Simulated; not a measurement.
# The GaP/InP superlattice along [001]: levels across the interface, part 3 of 4

Aim: core levels and layer-resolved states across the GaP/InP superlattice along [001]. Spin–orbit coupling is left out of the bands throughout.

DFT, LDA, plane-wave PAW, scalar-relativistic; PAW set soft_1.

So far: The structure; Relaxation; Layer-resolved bands, DOS and potential.

### 3. Layer-resolved bands, DOS and potential (continued)

Maxima picked by a test of local sharpness, so broad peaks and shoulders can be missing; peaks within 0.45 eV of a curve's cut are left out. Valence peaks, by row:

```csv
photon energy (eV),binding energy (eV),height (% of the maximum within 13 eV),main shell,its share (%)
21.2,9.83,25.63,In 5p,32.56
21.2,5.78,37.62,P 3p,80.76
21.2,2.18,100,P 3p,71.82
21.2,1.63,93.44,P 3p,75.01
150,14.78,3357,Ga 3d,98.78
150,9.93,70.13,P 3s,58.44
150,6.33,44.29,P 3p,56.79
150,5.78,50.03,P 3p,61.11
150,2.18,83.38,P 3p,86.67
150,1.63,79.9,P 3p,88.26
250,14.73,2546,Ga 3d,93.08
250,9.93,55.14,P 3s,51.2
250,6.33,29.53,P 3p,47.95
250,5.78,33.04,P 3p,52.1
250,2.18,51.04,P 3p,79.72
250,1.63,48.68,P 3p,81.57
1487,14.23,1536,In 4d,88.23
1487,9.88,72.51,P 3s,57.16
1487,6.33,32.15,Ga 4s,45.51
1487,5.78,35.64,In 5s,37.05
1487,2.43,32.87,P 3p,41.67
1487,2.23,32.74,P 3p,43.35
1487,1.63,29.45,P 3p,47.61
5415,14.18,899.3,In 4d,94.96
5415,9.88,100,P 3s,63.7
5415,6.28,61.33,Ga 4s,58.95
5415,5.78,72.75,In 5s,57.98
5415,3.28,33.09,In 5p,22.99
5415,2.43,36.21,In 5p,28.41
5415,1.68,28.42,In 5p,30.86
```

The planar mean, electrostatic potential oscillates, so the rows of the table below give means over windows of 1 Å about each position, cut where the curve ends. Its maxima inside the range that stand out by 2 % of the span (Å: eV): 2.5: 2.41, 5.1: 2.46, 7.6: 2.45, 9.5: -2.52, 11.2: -2.57, 12.6: -2.53, 14.3: -2.50, 15.6: -2.49, 17.2: -2.50, 18.6: -2.51, 20.2: -2.49. Its minima: 1.2: -4.64, 3.7: -4.62, 6.4: -4.60, 8.9: -4.42, 10.4: -4.92, 11.9: -4.22, 13.4: -4.91, 14.9: -4.21, 16.4: -4.90, 18.0: -4.19, 19.5: -4.90, 21.0: -4.45.

From the valence-band maximum. The planar mean, electrostatic potential by z; means over each step:

z (Å), planar mean, electrostatic potential (eV) and a bar from the least value:
```
        0       0.46 ##########################
        1      -3.99 
        2      -0.64 ###################
        3      -1.04 #################
        4      -3.82 #
        5       1.20 ##############################
        6      -3.55 ###
        7      -1.57 ##############
        8      -0.13 ######################
        9      -3.88 #
       10      -3.84 #
       11      -3.46 ###
       12      -3.68 ##
       13      -3.82 #
       14      -3.45 ###
       15      -3.67 ##
       16      -3.80 #
       17      -3.47 ###
       18      -3.69 ##
       19      -3.81 #
       20      -3.48 ###
       21      -3.97 
       22       0.15 ########################
```

Shapes are the site's partial DOS without matrix elements, which overweights lines from ligand s bands. Intensity against emission energy less the core level's binding energy, zero at the valence-band maximum; read off at these points; 7 of 10 lines; values in % of the unpolarised maximum:

```
emission energy less the core level's binding energy (eV)  Ga K-beta valence  Ga K-beta valence, E along x  Ga K-beta valence, E along y  Ga K-beta valence, E along z  Ga L3-N1  P K-beta  P K-beta, E along x
                                                   -16.50               3.09                          3.22                          3.22                          2.84      1.09     0.455                0.456
                                                   -16.00               3.73                          3.88                          3.88                          3.41      1.33     0.613                0.614
                                                   -15.50               4.59                          4.78                          4.79                          4.19      1.71     0.974                0.978
                                                   -15.00               5.60                          5.84                          5.85                          5.11      2.30      1.91                 1.92
                                                   -14.50               6.53                          6.83                          6.83                          5.94      2.82      3.12                 3.07
                                                   -14.00               7.53                          7.89                          7.89                          6.83      3.40      2.90                 2.88
                                                   -13.50               9.13                          9.57                          9.58                          8.24      4.62      1.52                 1.52
                                                   -13.00               11.9                          12.5                          12.5                          10.7      7.40      1.10                 1.10
                                                   -12.50               16.4                          17.3                          17.3                          14.7      13.8      1.13                 1.13
                                                   -12.00               23.1                          24.3                          24.3                          20.7      23.4      1.50                 1.52
                                                   -11.50               31.5                          33.2                          33.2                          28.3      31.1      2.15                 2.18
                                                   -11.00               40.4                          42.5                          42.5                          36.1      36.1      2.92                 2.95
                                                   -10.50               47.2                          49.8                          49.8                          42.2      37.7      3.55                 3.58
                                                   -10.21               48.9                          51.5                          51.5                          43.6      34.9      3.69                 3.71
                                                   -10.00               48.5                          51.0                          51.0                          43.3      30.9      3.62                 3.63
                                                    -9.50               41.8                          43.8                          43.8                          37.9      19.5      2.96                 2.97
                                                    -9.00               31.6                          32.8                          32.8                          29.2      12.6      2.44                 2.48
                                                    -8.50               23.9                          24.7                          24.7                          22.3      11.2      2.68                 2.74
                                                    -8.00               20.4                          21.0                          21.0                          19.2      14.2      3.64                 3.76
                                                    -7.50               20.5                          21.0                          21.0                          19.5      24.5      6.04                 6.39
                                                    -7.00               23.8                          24.2                          24.2                          22.9      54.6      13.5                 14.7
                                                    -6.50               28.9                          29.4                          29.4                          27.8      96.5      29.3                 29.8
                                                    -6.00               32.6                          33.5                          33.5                          30.9      84.3      38.2                 37.2
                                                    -5.50               35.2                          36.5                          36.5                          32.7      54.1      36.7                 36.7
                                                    -5.00               40.0                          41.5                          41.5                          37.2      36.9      28.1                 28.2
                                                    -4.50               50.5                          52.0                          52.0                          47.6      27.2      26.6                 26.7
                                                    -4.00               67.9                          69.6                          69.6                          64.6      22.3      38.4                 38.5
                                                    -3.50               85.8                          87.9                          87.9                          81.5      20.9      61.7                 62.3
                                                    -3.00               96.9                          99.3                          99.4                          91.9      19.0      78.0                 78.8
                                                    -2.61              100.0                           102                           102                          95.7      16.8      90.9                 90.9
                                                    -2.50               99.9                           102                           102                          96.0      16.2      94.4                 94.2
                                                    -2.00               93.8                          94.7                          94.7                          92.1      12.6      99.5                 99.2
                                                    -1.50               79.5                          79.1                          79.1                          80.3      9.12      94.0                 92.5
                                                    -1.00               60.6                          59.3                          59.3                          63.1      6.05      74.8                 73.7
                                                    -0.50               42.1                          40.9                          40.9                          44.6      3.72      44.8                 44.6
                                                     0.00               28.1                          27.3                          27.3                          29.6      2.35      19.7                 19.8
                                                     0.50               19.1                          18.7                          18.7                          19.9      1.70      8.03                 8.05
                                                     1.00               13.7                          13.4                          13.4                          14.1      1.34      4.64                 4.63
```

Sums over each group's atoms; left-over states aren't shared out by site. Site centres, by row:

| group | element | shell | occupied states | centre of occupied part (eV) | centre up to the window's top (eV) |
| --- | --- | --- | --- | --- | --- |
| GaP middle | P | 3s | 1.348 | -9.565 | -7.165 |
| GaP middle | P | 3p | 3.683 | -3.299 | -2.383 |
| GaP middle | Ga | 4s | 1.086 | -7.155 | -3.938 |
| GaP middle | Ga | 4p | 1.851 | -5.009 | -2.65 |
| GaP middle | Ga | 3d | 9.989 | -14.7 | -14.69 |
| InP middle | P | 3s | 1.387 | -9.38 | -6.987 |
| InP middle | P | 3p | 3.84 | -3.007 | -2.219 |
| InP middle | In | 5s | 1.041 | -6.453 | -3.306 |
| InP middle | In | 5p | 1.708 | -4.821 | -2.385 |
| InP middle | In | 4d | 9.974 | -14.08 | -14.06 |
| other atoms | Ga | 4s | 3.249 | -7.184 | -3.979 |
| other atoms | Ga | 4p | 5.548 | -5.034 | -2.635 |
| other atoms | Ga | 3d | 29.97 | -14.71 | -14.7 |
| other atoms | P | 3s | 8.2 | -9.476 | -7.063 |
| other atoms | P | 3p | 22.57 | -3.154 | -2.292 |
| other atoms | In | 5s | 3.131 | -6.431 | -3.221 |
| other atoms | In | 5p | 5.128 | -4.803 | -2.37 |
| other atoms | In | 4d | 29.92 | -14.07 | -14.06 |

Window up to 3.8 eV. Shell moments, by row:

```csv
element,shell,occupied states an atom,centre of occupied part (eV),rms width of occupied part (eV),centre up to the window's top (eV),rms width up to the window's top (eV)
Ga,4s,1.084,-7.177,2.784,-3.969,5.127
Ga,4p,1.85,-5.028,3.628,-2.639,4.7
Ga,3d,9.989,-14.71,0.6938,-14.7,0.7718
P,3s,1.367,-9.475,2.647,-7.066,5.381
P,3p,3.762,-3.153,2.334,-2.294,3.014
In,5s,1.043,-6.437,2.747,-3.242,4.91
In,5p,1.709,-4.808,3.668,-2.374,4.67
In,4d,9.974,-14.07,1.061,-14.06,1.177
```

Recipe: projected DOS times atomic cross section and asymmetry factor (unpolarised light, 90° from the beam), occupied states only, Fermi edge at 20 K, a Lorentzian width of 0.1 eV growing by 0.03 eV per eV of binding energy, and a resolution of 0.2 eV. Curves are cut 10 eV under the photon energy, above any shell that the free atom's threshold puts out of reach, or at the lower edge of the window: 11.2 eV at 21.2 eV, 16.7 eV at 150 eV, 16.7 eV at 250 eV, 16.7 eV at 1486.7 eV and 16.7 eV at 5414.7 eV. Matrix elements of the solid and inelastic losses aren't modelled, nor non-dipole terms, which matter above 3 keV.

How the area divides among the shells (%):

```csv
shell,21.2 eV,150 eV,250 eV,1486.7 eV,5414.7 eV
Ga 4s,0.2,0.5,0.4,1.4,5.8
Ga 4p,14.7,0.2,0.3,0.8,1.4
Ga 3d,0.0,85.4,73.0,27.7,11.1
P 3s,4.2,2.8,2.3,4.6,11.2
P 3p,66.4,6.9,4.6,2.3,1.5
In 5s,0.1,0.3,0.3,1.2,5.9
In 5p,14.4,0.1,0.2,0.9,2.8
In 4d,0.0,3.8,18.8,61.2,60.3
```

Cross sections used, in Mb an electron:

```csv
shell,21.2 eV,150 eV,250 eV,1486.7 eV,5414.7 eV
Ga 4s,0.0091,0.022,0.011,5.8e-4,4.1e-5
Ga 4p,0.35,0.0076,0.0048,2.1e-4,6.6e-6
Ga 3d,-,0.57,0.25,0.0015,1.1e-5
P 3s,0.075,0.054,0.023,7.5e-4,3.1e-5
P 3p,0.40,0.052,0.019,1.6e-4,2.0e-6
In 5s,0.0079,0.016,0.0085,5.0e-4,4.3e-5
In 5p,0.37,0.0050,0.0032,2.4e-4,1.4e-5
In 4d,-,0.037,0.070,0.0031,5.7e-5
```

Regions along c: GaP middle from 2.5 to 6.5 Å, InP middle from 13.5 to 17.6 Å.

The largest force component on a free atom is 0.009 eV/Å, so the atoms are at rest for these settings too.

### 4. An end member: GaP

System of this step: GaP. Symmetry: I-4m2, No. 119, tetragonal system. Conventional cell: a = 3.999 Å, b = 3.999 Å, c = 5.225 Å, α = 90.00°, β = 90.00°, γ = 90.00°. Ga has 4 P at 2.39 Å nearest. Nearest to P lie 4 Ga at 2.39 Å. Farther neighbours are not listed.

The pure end member fixes one end of the scale.

Input file input.yaml:

```yaml
crystal:
  lattice:
    - [3.9992191777, 0.0, 0.0]
    - [0.0, 3.9992191777, 0.0]
    - [0.0, 0.0, 5.224725]
  atoms:
    - { symbol: Ga, position: [0.0, 0.0, 0.0] }
    - { symbol: P, position: [0.5, 0.0, 0.25] }
    - { symbol: Ga, position: [0.5, 0.5, 0.5] }
    - { symbol: P, position: [0.0, 0.5, 0.75] }
kpoints:
  mp_grid: { grid: [8, 8, 6] }
scf:
  occupations: { method: fermi_dirac, width: 0.02 }
  n_extra_bands: 8
hamiltonian:
  xc: lda
  pseudopotentials: { kind: paw, paw: { folder: soft_1 }, xc_functional: pbe }
output:
  forces: true
  stress: true
  write_potential: true
  volumetric_format: []
  dos:
    projected: true
    de: 0.05
    e_range: [-30, 12]
    nscf_kmesh: { grid: [12, 12, 10] }
```

Run with:

```
$ dft run input.yaml --threads 4 --pin off --max-ram 11264MiB --backend cpu --events-out ev --progress --plain --runs-dir out
```

Numbers of over 12 decimals in the logs are rounded to 6 here.

The log of the run:

```text
[...]
Crystal: 4 atoms, lattice volume = 83.563 Å³
Basis set: ecut = 420 eV, 1609 PW (Γ)
Bands: 26, of which v1, the nominal top of the filled ones, is band 18 counted from 1 (17 counted from 0)
Symmetry: 16 space group operations
[...]
k-points: 60 of 384 (time reversal used)
[...]
SCF iter   1: F=—  HF=-8867.729511 eV  |F-HF|=—  |Δ(HF+E_count)|=         —  Δρ=4.22e-2  dr2=1.22e0  ethr=3.10e-3  ⟨swp⟩=7.2  Hψ=8394  notcnv=0
[...]
SCF iter   8: F=-8867.381423 eV  HF=-8867.381423 eV  |F-HF|=1.14e-9  |Δ(HF+E_count)|=   2.44e-7  Δρ=2.37e-6  dr2=5.72e-9  ethr=2.78e-10  ⟨swp⟩=15.8  Hψ=11563  notcnv=0
SCF 1 converged in 8 iterations: F = -8867.381423 eV  dr2 = 5.72e-9
[...]
SCF converged after 8 iterations
Free energy (F): -8867.381423 eV
[...]
Internal energy: -8867.381423 eV  (E = F + TS)
E sigma→0 (E₀):  -8867.381423 eV
Fermi energy:    7.074352 eV
[...]
--- Stress (GPa, compression-positive) ---
       -6.876984       0.000000      -0.000000
        0.000000      -6.876984       0.000000
       -0.000000      -0.000000      -1.599819
  P = ⅓ Tr σ = -5.1179 GPa (-51.179 kbar)
--- Band table (eV; the first three rows and the last of 60) ---
  k-point 0: bands = [... 14 lower, 3.5050, 6.3066, 6.3066, 6.6916, 7.6611, 7.6818, 7.7445, 10.1514, ... 4 higher]
  k-point 1: bands = [... 14 lower, 3.6292, 5.6694, 5.9759, 5.9759, 7.4709, 8.2432, 8.6801, 9.8032, ... 4 higher]
  k-point 2: bands = [... 14 lower, 3.9928, 4.3027, 5.2784, 5.2784, 7.6237, 8.7544, 9.1363, 10.0247, ... 4 higher]
  k-point 59: bands = [... 14 lower, 2.9706, 2.9706, 3.1046, 3.1046, 11.5030, 11.5030, 11.5658, 11.5658, ... 4 higher]
```

Elapsed: 7 s, on 4 threads of AMD EPYC 7R13 (Zen 3), shared host; peak memory 0.55 GiB; 27 s of CPU time.

This step gave:

```yaml
free_energy: -8867.3814 eV
fermi_energy: 7.074 eV
symmetry_operations: 16
pressure: -5.118 GPa
gap_on_the_k_mesh: 0.7793 eV
share_of_occupied_states_in_no_projected_shell: 0.0022 of the occupied states in the window
```

Simulated valence spectra by photon energy, shown to 13 eV, since a deeper line would dwarf them at some energies; the 100 % can be that line's tail at the edge; this run's widths, added to any smearing of the DOS itself: Gaussian 0.6 eV, Lorentzian 0.1 eV plus 0.03 an eV of depth. Table of intensity by binding energy, zero at the valence-band maximum; values in % of the maximum within 13 eV:

```csv
binding energy (eV),21.2 eV,60 eV,100 eV,1486.7 eV,5950 eV
-1.0,0.933,2.33,1.92,1.40,0.614
-0.5,1.50,3.01,2.36,1.72,0.782
0.0,4.89,6.80,4.62,3.22,1.48
0.5,21.5,24.6,15.1,10.3,4.80
1.0,52.1,55.5,33.1,23.7,11.8
1.5,82.5,84.3,50.0,37.7,20.1
2.0,96.3,95.7,56.6,45.4,26.1
2.5,99.2,97.0,57.3,49.2,30.8
3.0,86.4,84.3,50.0,45.9,31.3
3.5,72.9,72.0,42.9,41.7,30.5
4.0,48.0,50.2,30.3,31.4,25.0
4.5,19.8,27.8,17.4,21.2,21.3
5.0,16.4,27.6,17.3,23.7,26.8
5.5,20.9,35.5,22.0,32.2,38.9
6.0,32.0,52.5,32.0,49.8,64.8
6.5,42.1,68.0,41.1,66.5,91.2
7.0,19.1,34.7,22.3,33.3,44.0
7.5,4.49,13.4,10.4,11.4,11.0
8.0,2.21,11.1,9.53,8.90,6.30
8.5,2.08,12.8,11.0,10.5,7.05
9.0,3.69,19.0,15.3,17.8,13.7
9.5,12.3,44.2,31.0,49.2,45.2
10.0,24.1,78.8,52.5,93.1,91.6
10.5,23.3,81.6,55.6,96.0,96.4
11.0,14.0,67.5,49.2,75.3,73.1
11.5,-,59.4,47.3,60.0,52.9
12.0,-,59.6,52.4,52.1,37.2
12.5,-,69.8,67.0,50.3,22.1
```

Maxima picked by a test of local sharpness, so broad peaks and shoulders can be missing; peaks within 0.45 eV of a curve's cut are left out. Valence peaks, by row:

```csv
photon energy (eV),binding energy (eV),height (% of the maximum within 13 eV),main shell,its share (%)
21.2,10.22,25.43,Ga 4p,61.79
21.2,6.417,42.8,P 3p,80.11
21.2,2.367,100,P 3p,71.68
60,14.87,2961,Ga 3d,99.8
60,10.27,84.3,P 3s,60.38
60,6.467,68.8,P 3p,60.5
60,2.317,98.12,P 3p,88.68
100,14.87,3006,Ga 3d,99.9
100,10.32,56.54,P 3s,45.57
100,6.467,41.54,P 3p,56.91
100,2.317,57.94,P 3p,85.29
1487,14.87,1834,Ga 3d,99.68
1487,10.27,100,P 3s,64.2
1487,6.467,67.33,Ga 4s,59.79
1487,2.517,49.26,P 3p,48.35
5950,14.87,312.2,Ga 3d,98.02
5950,10.27,100,P 3s,69.52
5950,6.467,92.15,Ga 4s,82.96
```

From the valence-band maximum. The planar mean, electrostatic potential by z:

z (Å), planar mean, electrostatic potential (eV) and a bar from the least value:
```
     0.00       2.41 ##############################
     0.15       2.08 #############################
     0.29       1.18 #########################
     0.44      -0.08 ###################
     0.58      -1.52 #############
     0.73      -2.87 ########
     0.87      -3.77 ####
     1.02      -4.24 ##
     1.16      -4.54 #
     1.31      -4.66 
     1.45      -4.54 #
     1.60      -4.24 ##
     1.74      -3.77 ####
     1.89      -2.87 ########
     2.03      -1.52 #############
     2.18      -0.08 ###################
     2.32       1.18 #########################
     2.47       2.08 #############################
     2.61       2.41 ##############################
     2.76       2.08 #############################
     2.90       1.18 #########################
     3.05      -0.08 ###################
     3.19      -1.52 #############
     3.34      -2.87 ########
     3.48      -3.77 ####
     3.63      -4.24 ##
     3.77      -4.54 #
     3.92      -4.66 
     4.06      -4.54 #
     4.21      -4.24 ##
     4.35      -3.77 ####
     4.50      -2.87 ########
     4.64      -1.52 #############
     4.79      -0.08 ###################
     4.93       1.18 #########################
     5.08       2.08 #############################
```

Recipe: projected DOS times atomic cross section and asymmetry factor (unpolarised light, 60° from the beam), occupied states only, Fermi edge at 20 K, a Lorentzian width of 0.1 eV growing by 0.03 eV per eV of binding energy, and a resolution of 0.6 eV. Curves are cut 10 eV under the photon energy, above any shell that the free atom's threshold puts out of reach, or at the lower edge of the window: 11.2 eV at 21.2 eV, 16.5 eV at 60 eV, 16.5 eV at 100 eV, 16.5 eV at 1486.7 eV and 16.5 eV at 5950 eV. Matrix elements of the solid and inelastic losses aren't modelled, nor non-dipole terms, which matter above 3 keV.

Share of each shell in the spectrum's area (%), by photon energy:

```
shell  21.2 eV  60 eV  100 eV  1486.7 eV  5950 eV
Ga 4s      0.4    0.9     0.5        3.8     23.7
Ga 4p     28.9    0.3     0.2        2.3      5.7
Ga 3d      0.0   88.0    93.0       84.3     45.8
 P 3s      3.9    3.1     1.7        6.1     21.5
 P 3p     66.8    7.8     4.6        3.4      3.2
```

(Part 3 of 4 ends here.)

[Logs are printed without paths, hosts, clocks, repeated set-up lines and the standing remarks that a program may print on its own settings, such as how far it seeks lower states.]

[Hosts, paths, dates, database ids (printed as entryN), source tags and the programs' standing remarks are cut or masked in the printed files.]

[Maps of the electrostatic potential energy from the program leave out the sawtooth potential of an applied field or a dipole correction, so their vacuum need not be flat; work functions include it.]
